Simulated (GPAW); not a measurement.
Two runs on CaAlSiH (P3m1).

```xyz
4
Lattice="4.1433 0.0000 0.0000 -2.0716 3.5882 0.0000 0.0000 0.0000 4.6982" Properties=species:S:1:pos:R:3 pbc="T T T"
Ca    0.0000    0.0000    4.6979
Al    2.0716    1.1961    2.1476
Si    0.0000    2.3921    2.6587
H     2.0716    1.1961    0.3936
```

The cell and positions are those that the Materials Project relaxed with its own functionals (PBE, PBE+U or r2SCAN), kept fixed.

The first (GPAW, G0W0 on LDA, PAW, 3×3×2 mesh, 109 bands, screening to 78 eV, Godby-Needs plasmon pole) moved the gap on the mesh from 0.59 eV to 1.25 eV.

**Question.** What gap does the second give (GPAW, G0W0 on LDA, extrapolated in the cutoff, PAW, 3×3×2 mesh, screening to 130 eV, Godby-Needs plasmon pole)?

1.39 eV, that is +0.14 eV from the first. 

These stock PAW sets were not made for GW.

In the G0W0, extrapolated in the cutoff run levels were corrected at 3 k points alone, so a gap called «on the mesh» is the least over those, and an edge elsewhere would be missed.

Wall times in the study that this comes from, which may hold more runs than are used here (GPAW, LDA, CaAlSiH, 4 atoms, cutoff 600 eV), all on 4 MPI ranks of Arm Neoverse V1, shared host:

| run | k-mesh | bands | screening cutoff | frequencies | wall time |
| --- | --- | --- | --- | --- | --- |
| SCF | 6×6×6 | – | – | – | 12 s |
| states at fixed density | 3×3×2 | 245 | – | – | 38 s |
| G0W0 | 3×3×2 | 109 | 78 eV | plasmon pole | 18 s |
| G0W0 | 3×3×2 | – | 130 eV | plasmon pole | 95 s |

Each time is that of one step. Some steps read the files of earlier runs, which need not all be listed here.

[Paths, hosts, dates, memory and timing lines, banners, echoed tables and standing remarks are left out of the program output.]

[Logs are printed without paths, hosts, clocks, repeated set-up lines and the standing remarks that a program may print on its own settings, such as how far it seeks lower states.]

[Runs of the session that timed out or met a known fault of the program may be left out.]

[Hosts, paths, dates, database ids (printed as entryN), source tags and the programs' standing remarks are cut or masked in the printed files.]
